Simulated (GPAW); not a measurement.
# Near-edge structure at the Cl K edge of KClO3 (R3m)

Aim: the near-edge shape at the Cl K edge of KClO3 (R3m), and what the core hole does to it.

Calculated with GPAW 26.7.0; X-ray absorption from dipole matrix elements to empty bands, plane-wave PAW LDA.

**1. The structure**

Symmetry: R3m, No. 160, trigonal system. Conventional cell: a = 5.824 Å, b = 5.824 Å, c = 9.105 Å, α = 90.00°, β = 90.00°, γ = 120.00°. Nearest to K lie 9 O at 2.92 to 3.06 Å. Nearest to Cl lie 3 O at 1.51 Å. Nearest to O lie 1 Cl at 1.51 Å and 3 K at 2.92 to 3.06 Å. Farther neighbours and most contacts between anions are not listed.

**2. The field without a hole**

The ground state comes first: it tells whether the system has a gap, which decides how the excited electron is treated.

The input, scf.py:

```python
import numpy as np
from ase import Atoms
from ase.parallel import parprint, paropen
from gpaw import GPAW, PW, FermiDirac, Mixer, MixerDif, setup_paths
from gpaw.test import gen
setup_paths.insert(0, '.')
gen('Cl', name='nch1s', xcname='LDA', corehole=(1, 0, 0), write_xml=True)
from gpaw.mpi import world
world.barrier()

atoms = Atoms('KClO3',
    cell=[[2.9120082, 1.68124872, 3.0349034],
     [-2.9120082, 1.68124872, 3.0349034],
     [0, -3.36249744, 3.0349034]],
    scaled_positions=[[0.981463, 0.981463, 0.981463],
     [0.489136, 0.489136, 0.489136],
     [0.412752, 0.412752, 0.828861],
     [0.412752, 0.828861, 0.412752],
     [0.828861, 0.412752, 0.412752]],
    pbc=True)
atoms.calc = calc = GPAW(legacy_gpaw=True, mode=PW(500), xc='LDA', setups={1: 'nch1s'},
    kpts={'size': (6, 6, 6), 'gamma': True}, occupations=FermiDirac(0.05),
    charge=0, mixer=Mixer(0.1, 5, 50), maxiter=150,
    convergence={'density': 0.0001}, txt='scf.txt')
energy = atoms.get_potential_energy() + calc.get_reference_energy()
ef = calc.get_fermi_level()
out = dict(energy=energy, fermi=ef, forces=atoms.get_forces().tolist())
parprint(f'all-electron energy {energy:.4f} eV, Fermi level {ef:.4f} eV')
ev = np.array([[calc.get_eigenvalues(k, s) for k in range(len(calc.get_ibz_k_points()))] for s in range(calc.get_number_of_spins())])
out['homo'], out['lumo'], out['counts'] = ev[ev < ef].max(), ev[ev > ef].min(), sorted(set((ev < ef).sum((0, 2)).tolist()))
out['filled'] = (ev[:, 0] < ef).sum(1).tolist()
import json
with paropen('out.json', 'w') as f:
    json.dump(out, f)
```

The run is started by

```sh
$ OMP_NUM_THREADS=1 mpirun -n 4 gpaw python scf.py
```

Numbers of over 12 decimals in the logs are rounded to 6 here.

Output:

```text
Input parameters:
  convergence: {density: 0.0001}
  kpts: {gamma: True,
         size: (6, 6, 6)}
  maxiter: 150
  mixer: {backend: pulay,
          beta: 0.1,
          method: separate,
          nmaxold: 5,
          weight: 50}
  mode: {ecut: 500.0,
         name: pw}
  occupations: {fixmagmom: False,
                name: fermi-dirac,
                width: 0.05}
  setups: {1: nch1s}

Initialize ...

[... PAW data sets ...]

Reference energy: -34943.523827  # eV

Spin-paired calculation

[... convergence settings ...]
Symmetries present (total): 2
  [... symmetry matrices ...]

216 k-points: 6 x 6 x 6 Monkhorst-Pack grid + [1/12,1/12,1/12]
68 k-points in the irreducible part of the Brillouin zone
       k-points in crystal coordinates                weights
   0:     0.00000000    0.00000000    0.00000000          1/216
   1:     0.00000000    0.00000000    0.16666667          2/216
   2:     0.00000000    0.00000000    0.33333333          2/216
   3:     0.00000000    0.00000000    0.50000000          1/216
   4:     0.16666667   -0.16666667    0.00000000          2/216
   5:     0.16666667   -0.16666667    0.16666667          4/216
   6:     0.16666667   -0.16666667    0.33333333          4/216
   7:     0.16666667   -0.16666667    0.50000000          2/216
   8:     0.16666667    0.00000000   -0.33333333          4/216
   9:     0.16666667    0.00000000   -0.16666667          4/216
          ...
  67:     0.50000000    0.50000000    0.50000000          1/216

Wave functions: Plane wave expansion
  Cutoff energy: 500.000 eV
  Number of coefficients (min, max): 2253, 2291
  Pulay-stress correction: 0.000000 eV/Ang^3 (de/decut=0.000000)
  Using FFTW library
  Wavefunction extrapolation:
    Improved wavefunction reuse through dual PAW basis

Occupation numbers: Fermi-Dirac:
  width: 0.0500  # eV

Eigensolver
   Davidson(niter=2)

Densities:
  Coarse grid: 24*24*24 grid
  Fine grid: 48*48*48 grid
  Total Charge: 0.000000

Density mixing:
  Method: separate
  Backend: pulay
  Linear mixing parameter: 0.1
  old densities: 5
  Width of damping distribution: 1.1
  Damping of long wavelength oscillations: 50

[... Hamiltonian set-up ...]
Number of atoms: 5
Number of atomic orbitals: 21
Number of bands in calculation: 21
Number of valence electrons: 34
Bands to converge: occupied

... initialized

Initializing position-dependent things.

Density initialized from atomic densities
Creating initial wave functions:
  21 bands from LCAO basis set

           K

         O     O
           Cl
          O

Atomic positions and initial magnetic moments

Positions:
   0 K      0.000000   -0.000000    8.935936    ( 0.0000,  0.0000,  0.0000)
   1 Cl    -0.000000    0.000000    4.453442    ( 0.0000,  0.0000,  0.0000)
   2 O      0.000000   -1.399165    5.020838    ( 0.0000,  0.0000,  0.0000)
   3 O     -1.211713    0.699583    5.020838    ( 0.0000,  0.0000,  0.0000)
   4 O      1.211713    0.699583    5.020838    ( 0.0000,  0.0000,  0.0000)

Unit cell:
           periodic     x           y           z      points  spacing
  1. axis:    yes    2.912008    1.681249    3.034903    24     0.1838
  2. axis:    yes   -2.912008    1.681249    3.034903    24     0.1838
  3. axis:    yes    0.000000   -3.362497    3.034903    24     0.1838

  Lengths:   4.529573   4.529573   4.529573
  Angles:   80.015030  80.015030  80.015030

Effective grid spacing dv^(1/3) = 0.1861

iter:   1   -27.822483
iter:   2   -25.695662   -0.84  -0.92
iter:   3   -23.892132   -0.77  -1.05
iter:   4   -23.863014   -1.59  -1.40
iter:   5   -23.809941   -2.38  -1.71
iter:   6   -23.810122   -3.78  -2.43
iter:   7   -23.808876c  -3.68  -2.57
iter:   8   -23.808640c  -4.70  -2.87
iter:   9   -23.808807c  -4.58  -3.00
iter:  10   -23.808506c  -4.59  -2.99
iter:  11   -23.808498c  -5.78  -3.71
iter:  12   -23.808495c  -6.59  -3.92
iter:  13   -23.808493c  -6.76  -4.02c
iter:  14   -23.808493c  -7.66c -4.33c

Converged after 14 iterations.

Dipole moment: (0.000000, -0.000000, 6.314377) |e|*Ang

Energy contributions relative to reference atoms: (reference = -34943.523827)

Kinetic:         +1.845361
Potential:       +4.450704
External:        +0.000000
XC:             -29.547352
Entropy (-ST):   +0.000000
Local:           -0.557206
SIC:             +0.000000
--------------------------
Free energy:    -23.808493
Extrapolated:   -23.808493

Showing only first 2 kpts
 Kpt  Band  Eigenvalues  Occupancy
  0    15     -0.19087    2.00000
  0    16      0.11003    2.00000
  0    17      5.90504    0.00000
  0    18      7.19785    0.00000

  1    15     -0.09870    2.00000
  1    16      0.06188    2.00000
  1    17      6.17463    0.00000
  1    18      7.00803    0.00000

Fermi level: 2.91929

Gap: 5.045 eV
Transition (v -> c):
  (s=0, k=67, n=16, [0.50, 0.50, 0.50]) -> (s=0, k=67, n=17, [0.50, 0.50, 0.50])
No difference between direct/indirect transitions

Forces in eV/Ang:
  0 K     0.00000   -0.00000    0.12705
  1 Cl    0.00000    0.00000    0.11831
  2 O     0.00000    0.14882   -0.08110
  3 O     0.12888   -0.07441   -0.08110
  4 O    -0.12888   -0.07441   -0.08110
Scalar-relativistic atomic LDA calculation for Cl (Chlorine, Z=17)
Core hole in 1s state (1s occupation: 2.0)
450 radial gridpoints.
|------------------------------------------------|
|------------------------------------------------|
[... the atom generator's iteration count ...]

Energy contributions:
-------------------------
Kinetic:     +461.711596
XC:           -26.712365
Potential:   -895.068763
-------------------------
Total:       -460.069532

state      eigenvalue         ekin         rmax
-----------------------------------------------
1s^2.0 :  -100.742161   137.761138        0.060
2s^2.0 :    -9.249220    21.499282        0.363
2p^6.0 :    -7.042117    20.643037        0.301
3s^2.0 :    -0.760282     3.449200        1.278
3p^5.0 :    -0.319739     2.486826        1.424
-----------------------------------------------
(units: Bohr and Hartree)

Generating PAW setup
Kinetic energy of the core from tauc = 443.785911
Cutoffs:
rc(s)=1.500
rc(p)=1.500
rc(d)=1.500
rc(vbar)=1.350
rc(comp)=1.500
rc(nct)=1.500

Kinetic energy of the core states: 442.379064
Charge: 0.0
Core electrons: 10.0
Valence electrons: 7.0
Pseudo-core charge: 0.174518
Shape function alpha=4.444
Pseudo-electron charge 7.502891
state    eigenvalue         norm
--------------------------------
3s(2) :    -0.760282     1.143215
*s    :     0.239718
3p(5) :    -0.319739     1.008389
*p    :     0.680261
*d    :     0.000000
--------------------------------

Diagonalizing with gridspacing h=0.050

state   all-electron     PAW
-------------------------------
3s:      -0.760282    -0.760987
3p:      -0.319739    -0.320416
*d:                    0.046341
*f:                    0.076040
-------------------------------
all-electron energy -34967.3323 eV, Fermi level 2.9193 eV
```

The job ended after 13 s (4 MPI ranks of Arm Neoverse V2, shared host; peak memory 0.2 GiB; 50 s of CPU time).

The mesh shows a gap of 5.04 eV, so the hole is first treated in a charged cell, without the excited electron.

**3. Spectrum without a core hole, Cl atom 2**

This cheap baseline ignores the attraction of the hole: it shows the absorber's empty states as they are in the ground state. The data set with a hole of occupation 0 only carries the core orbital.

The absorber has 3 O at 1.51 Å (pyramidal, site symmetry 3m).

The input, xas.py:

```python
import numpy as np
from ase import Atoms
from ase.parallel import parprint, paropen
from gpaw import GPAW, PW, FermiDirac, Mixer, MixerDif, setup_paths
from gpaw.test import gen
setup_paths.insert(0, '.')
gen('Cl', name='nch1s', xcname='LDA', corehole=(1, 0, 0), write_xml=True)
from gpaw.mpi import world
world.barrier()

atoms = Atoms('KClO3',
    cell=[[2.9120082, 1.68124872, 3.0349034],
     [-2.9120082, 1.68124872, 3.0349034],
     [0, -3.36249744, 3.0349034]],
    scaled_positions=[[0.981463, 0.981463, 0.981463],
     [0.489136, 0.489136, 0.489136],
     [0.412752, 0.412752, 0.828861],
     [0.412752, 0.828861, 0.412752],
     [0.828861, 0.412752, 0.412752]],
    pbc=True)
atoms.calc = calc = GPAW(legacy_gpaw=True, mode=PW(500), xc='LDA', setups={1: 'nch1s'},
    kpts={'size': (6, 6, 6), 'gamma': True}, occupations=FermiDirac(0.02),
    charge=0, mixer=Mixer(0.1, 5, 50), maxiter=150,
    convergence={'density': 0.0001}, txt='scf.txt')
energy = atoms.get_potential_energy() + calc.get_reference_energy()
ef = calc.get_fermi_level()
out = dict(energy=energy, fermi=ef, forces=atoms.get_forces().tolist())
parprint(f'all-electron energy {energy:.4f} eV, Fermi level {ef:.4f} eV')
ev = np.array([[calc.get_eigenvalues(k, s) for k in range(len(calc.get_ibz_k_points()))] for s in range(calc.get_number_of_spins())])
out['homo'], out['lumo'], out['counts'] = ev[ev < ef].max(), ev[ev > ef].min(), sorted(set((ev < ef).sum((0, 2)).tolist()))
out['filled'] = (ev[:, 0] < ef).sum(1).tolist()

from ase.units import Ha
from gpaw.xas import dipole_matrix_elements
nb = int(calc.get_number_of_electrons() / 2) + 56
top, nb = nb, nb + 8 + nb // 12
nscf = calc.fixed_density(kpts={'size': (5, 5, 5), 'gamma': True}, nbands=nb,
    convergence={'bands': top, 'eigenstates': 1e-5}, maxiter=60, txt='nscf.txt')
cell = atoms.cell.array
ops = [cell.T @ U.T @ np.linalg.inv(cell.T) for U in nscf.wfs.kd.symmetry.op_scc]
filled = [17]  # bands filled in the ground state, by spin
E = np.arange(-25, 34, 0.1)
fwhm = np.interp(E, [4, 25], [0.9, 3.5])
Y, X, zero, highest = 0, 0, 1e9, 1e9
for spin in range(nscf.get_number_of_spins()):
    wfs = nscf.wfs
    A = dipole_matrix_elements(wfs.setups[1])
    eps = np.zeros((wfs.kd.nibzkpts, nb))
    d = np.zeros((3, A.shape[1], wfs.kd.nibzkpts, nb), complex)
    for kpt in wfs.kpt_u:
        if kpt.s == spin and 1 in kpt.P_ani:
            eps[kpt.k] = kpt.eps_n * Ha
            d[:, :, kpt.k] = (kpt.weight * wfs.nspins / 2) ** 0.5 * np.inner(A, kpt.P_ani[1])
    world.sum(eps)
    world.sum(d)
    T = np.einsum('amkn,bmkn->abkn', d, d.conj()).real
    T = sum(np.einsum('ai,ijkn,bj->abkn', R, T, R) for R in ops) / len(ops)
    empty = np.ones_like(eps, bool) & (np.arange(nb) >= filled[spin])
    zero, highest = min(zero, eps[empty].min()), min(highest, eps[:, top - 1].min())
    lines = [(eps, T, empty)] if spin == 0 else lines + [(eps, T, empty)]
for eps, T, empty in lines:
    f = np.einsum('aakn->akn', T).reshape(3, -1)
    x = eps.ravel() - zero
    w = np.interp(x, E, fwhm) / 2.35482
    g = np.exp(-0.5 * ((E[:, None] - x) / w) ** 2) / (w * (2 * np.pi) ** 0.5)
    Y = Y + (f * empty.ravel()) @ g.T
    X = X + (f * ~empty.ravel()) @ g.T
out.update(E=E.round(2).tolist(), xas=Y.tolist(), xes=X.tolist(), zero=zero, valid=highest - zero, nk=len(eps), nb=nb)
for i in range(0, len(E), 10):
    parprint(f'{E[i]:7.2f}', *(f'{v:10.3e}' for v in Y[:, i]))
import json
with paropen('out.json', 'w') as f:
    json.dump(out, f)
```

The run is started by

```sh
$ OMP_NUM_THREADS=1 mpirun -n 4 gpaw python xas.py
```

Output:

```text
Input parameters:
  convergence: {density: 0.0001}
  kpts: {gamma: True,
         size: (6, 6, 6)}
  maxiter: 150
  mixer: {backend: pulay,
          beta: 0.1,
          method: separate,
          nmaxold: 5,
          weight: 50}
  mode: {ecut: 500.0,
         name: pw}
  occupations: {fixmagmom: False,
                name: fermi-dirac,
                width: 0.02}
  setups: {1: nch1s}

Initialize ...

[...]
*p    :     0.680261
*d    :     0.000000
--------------------------------

Diagonalizing with gridspacing h=0.050

state   all-electron     PAW
-------------------------------
3s:      -0.760282    -0.760987
3p:      -0.319739    -0.320416
*d:                    0.046341
*f:                    0.076040
-------------------------------
all-electron energy -34967.3323 eV, Fermi level 2.9193 eV
[...]
32.00  1.344e-06  1.344e-06  2.643e-06
  33.00  1.578e-06  1.578e-06  2.619e-06
[key lines of the parts left out:]
Converged after 14 iterations.
Dipole moment: (0.000000, -0.000000, 6.314377) |e|*Ang
Free energy:    -23.808493
Fermi level: 2.91929
```

It took 34 s on 4 MPI ranks; peak memory 0.28 GiB; 2.3 min of CPU time.

The Cl K spectrum, Cl atom 2, no core hole (energy from the lowest empty level; intensity scaled to a mean of 1 over the first 20 eV; polarised curves are means over the symmetry-equivalent atoms):

```
E (eV)  isotropic  ε ⊥ c  ε ∥ c
 -2.00       0.00   0.00   0.00
 -1.25       0.00   0.00   0.00
 -0.50       0.42   0.61   0.03
  0.25       4.04   5.67   0.79
  1.00       4.60   5.73   2.34
  1.75       3.16   2.20   5.09
  2.50       0.74   0.37   1.50
  3.25       0.36   0.34   0.38
  4.00       0.56   0.55   0.57
  4.75       0.71   0.78   0.58
  5.50       0.33   0.37   0.23
  6.25       0.22   0.24   0.19
  7.00       0.29   0.31   0.25
  7.75       0.36   0.40   0.27
  8.50       0.61   0.75   0.32
  9.25       0.99   1.21   0.54
 10.00       1.05   1.13   0.89
 10.75       1.00   0.99   1.01
 11.50       0.96   1.03   0.81
 12.25       0.85   0.96   0.65
 13.00       0.75   0.84   0.59
 13.75       0.66   0.75   0.48
 14.50       0.58   0.69   0.35
 15.25       0.54   0.66   0.29
 16.00       0.56   0.68   0.31
 16.75       0.63   0.76   0.39
 17.50       0.71   0.84   0.46
 18.25       0.75   0.88   0.49
 19.00       0.74   0.86   0.49
 19.75       0.68   0.78   0.47
 20.50       0.60   0.67   0.46
 21.25       0.54   0.57   0.46
 22.00       0.49   0.50   0.46
 22.75       0.45   0.45   0.46
 23.50       0.42   0.40   0.46
 24.25       0.39   0.36   0.46
 25.00       0.37   0.33   0.46
 25.75       0.37   0.32   0.46
 26.50       0.36   0.31   0.47
 27.25       0.36   0.31   0.47
 28.00       0.36   0.30   0.48
 28.75       0.36   0.28   0.51
 29.50       0.37   0.27   0.55
 30.25       0.39   0.28   0.61
 31.00       0.42   0.30   0.66
```

Main maxima below 24 eV (height): 0.6 eV (4.95), 4.7 eV (0.72), 9.7 eV (1.07) and 18.4 eV (0.75). A K edge sees empty p states on the absorber.

The same matrix elements for filled bands give the Cl K emission of Cl atom 2 (ground-state approximation; energy from the lowest empty level, largest value 1):

```
E (eV)  emission
-24.00      0.37
-23.25      0.08
-22.50      0.00
-21.75      0.00
-21.00      0.00
-20.25      0.00
-19.50      0.00
-18.75      0.00
-18.00      0.00
-17.25      0.00
-16.50      0.01
-15.75      0.04
-15.00      0.01
-14.25      0.00
-13.50      0.00
-12.75      0.10
-12.00      0.83
-11.25      0.65
-10.50      0.03
 -9.75      0.00
 -9.00      0.00
 -8.25      0.00
 -7.50      0.00
 -6.75      0.01
 -6.00      0.07
 -5.25      0.14
 -4.50      0.01
 -3.75      0.00
 -3.00      0.00
 -2.25      0.00
 -1.50      0.00
 -0.75      0.00
  0.00      0.00
  0.75      0.00
  1.50      0.00
  2.25      0.00
  3.00      0.00
```

Emission maxima: -24.0 eV (0.37), -11.6 eV (1.00) and -5.4 eV (0.16).

**4. Supercell without a hole, the energy reference**

The photon energy needs a difference of total energies, so the cell and mesh of the coming hole run are first run without a hole.

scf.py, as its differences from that of step 2:

```diff
@@ -10,14 +10,29 @@
 
-atoms = Atoms('KClO3',
-    cell=[[2.9120082, 1.68124872, 3.0349034],
-     [-2.9120082, 1.68124872, 3.0349034],
-     [0, -3.36249744, 3.0349034]],
+atoms = Atoms('K4Cl4O12',
+    cell=[[-5.8240164, -3.36249744, 3.0349034],
+     [5.8240164, -3.36249744, 3.0349034],
+     [0, 6.72499487, 3.0349034]],
     scaled_positions=[[0.981463, 0.981463, 0.981463],
+     [0.481463, 0.481463, 0.981463],
+     [0.481463, 0.981463, 0.481463],
+     [0.981463, 0.481463, 0.481463],
      [0.489136, 0.489136, 0.489136],
-     [0.412752, 0.412752, 0.828861],
-     [0.412752, 0.828861, 0.412752],
-     [0.828861, 0.412752, 0.412752]],
+     [0.989136, 0.989136, 0.489136],
+     [0.989136, 0.489136, 0.989136],
+     [0.489136, 0.989136, 0.989136],
+     [0.6208065, 0.6208065, 0.412752],
+     [0.1208065, 0.1208065, 0.412752],
+     [0.1208065, 0.6208065, 0.912752],
+     [0.6208065, 0.1208065, 0.912752],
+     [0.6208065, 0.412752, 0.6208065],
+     [0.1208065, 0.912752, 0.6208065],
+     [0.1208065, 0.412752, 0.1208065],
+     [0.6208065, 0.912752, 0.1208065],
+     [0.412752, 0.6208065, 0.6208065],
+     [0.912752, 0.1208065, 0.6208065],
+     [0.912752, 0.6208065, 0.1208065],
+     [0.412752, 0.1208065, 0.1208065]],
     pbc=True)
-atoms.calc = calc = GPAW(legacy_gpaw=True, mode=PW(500), xc='LDA', setups={1: 'nch1s'},
-    kpts={'size': (6, 6, 6), 'gamma': True}, occupations=FermiDirac(0.05),
+atoms.calc = calc = GPAW(legacy_gpaw=True, mode=PW(500), xc='LDA', setups={4: 'nch1s'},
+    kpts={'size': (3, 3, 3), 'gamma': True}, occupations=FermiDirac(0.02),
     charge=0, mixer=Mixer(0.1, 5, 50), maxiter=150,
```

The run is started by

```sh
$ OMP_NUM_THREADS=1 mpirun -n 4 gpaw python scf.py
```

Output:

```text
Input parameters:
  convergence: {density: 0.0001}
  kpts: {gamma: True,
         size: (3, 3, 3)}
  maxiter: 150
  mixer: {backend: pulay,
          beta: 0.1,
          method: separate,
          nmaxold: 5,
          weight: 50}
  mode: {ecut: 500.0,
         name: pw}
  occupations: {fixmagmom: False,
                name: fermi-dirac,
                width: 0.02}
  setups: {4: nch1s}

Initialize ...

[...]
3s(2) :    -0.760282     1.143215
*s    :     0.239718
3p(5) :    -0.319739     1.008389
*p    :     0.680261
*d    :     0.000000
--------------------------------

Diagonalizing with gridspacing h=0.050

state   all-electron     PAW
-------------------------------
3s:      -0.760282    -0.760987
3p:      -0.319739    -0.320416
*d:                    0.046341
*f:                    0.076040
-------------------------------
all-electron energy -139869.3271 eV, Fermi level 2.8735 eV
[key lines of the parts left out:]
Converged after 14 iterations.
Dipole moment: (0.000000, 0.000000, 31.712414) |e|*Ang
Free energy:    -95.231804
Fermi level: 2.87352
```

Wall time 50 s (4 MPI ranks); peak memory 0.32 GiB.

Reference energy: -139869.327 eV with the cores included.

(Continued in part 2 of 3.)

[Banner, clock and machine lines of the logs are left out without a mark of their own.]

[Logs are printed without paths, hosts, clocks, repeated set-up lines and the standing remarks that a program may print on its own settings, such as how far it seeks lower states.]

[Hosts, paths, dates, database ids (printed as entryN), source tags and the programs' standing remarks are cut or masked in the printed files.]

[Lists of maxima count a maximum above −3 eV only where it reaches 4 % of the highest in the window and stands out from its surroundings by 2 % of it (1.5 % where it reaches 55 %); shoulders and weaker maxima are passed over, and of the rest the first, up to two pre-edge ones and the few strongest are named.]
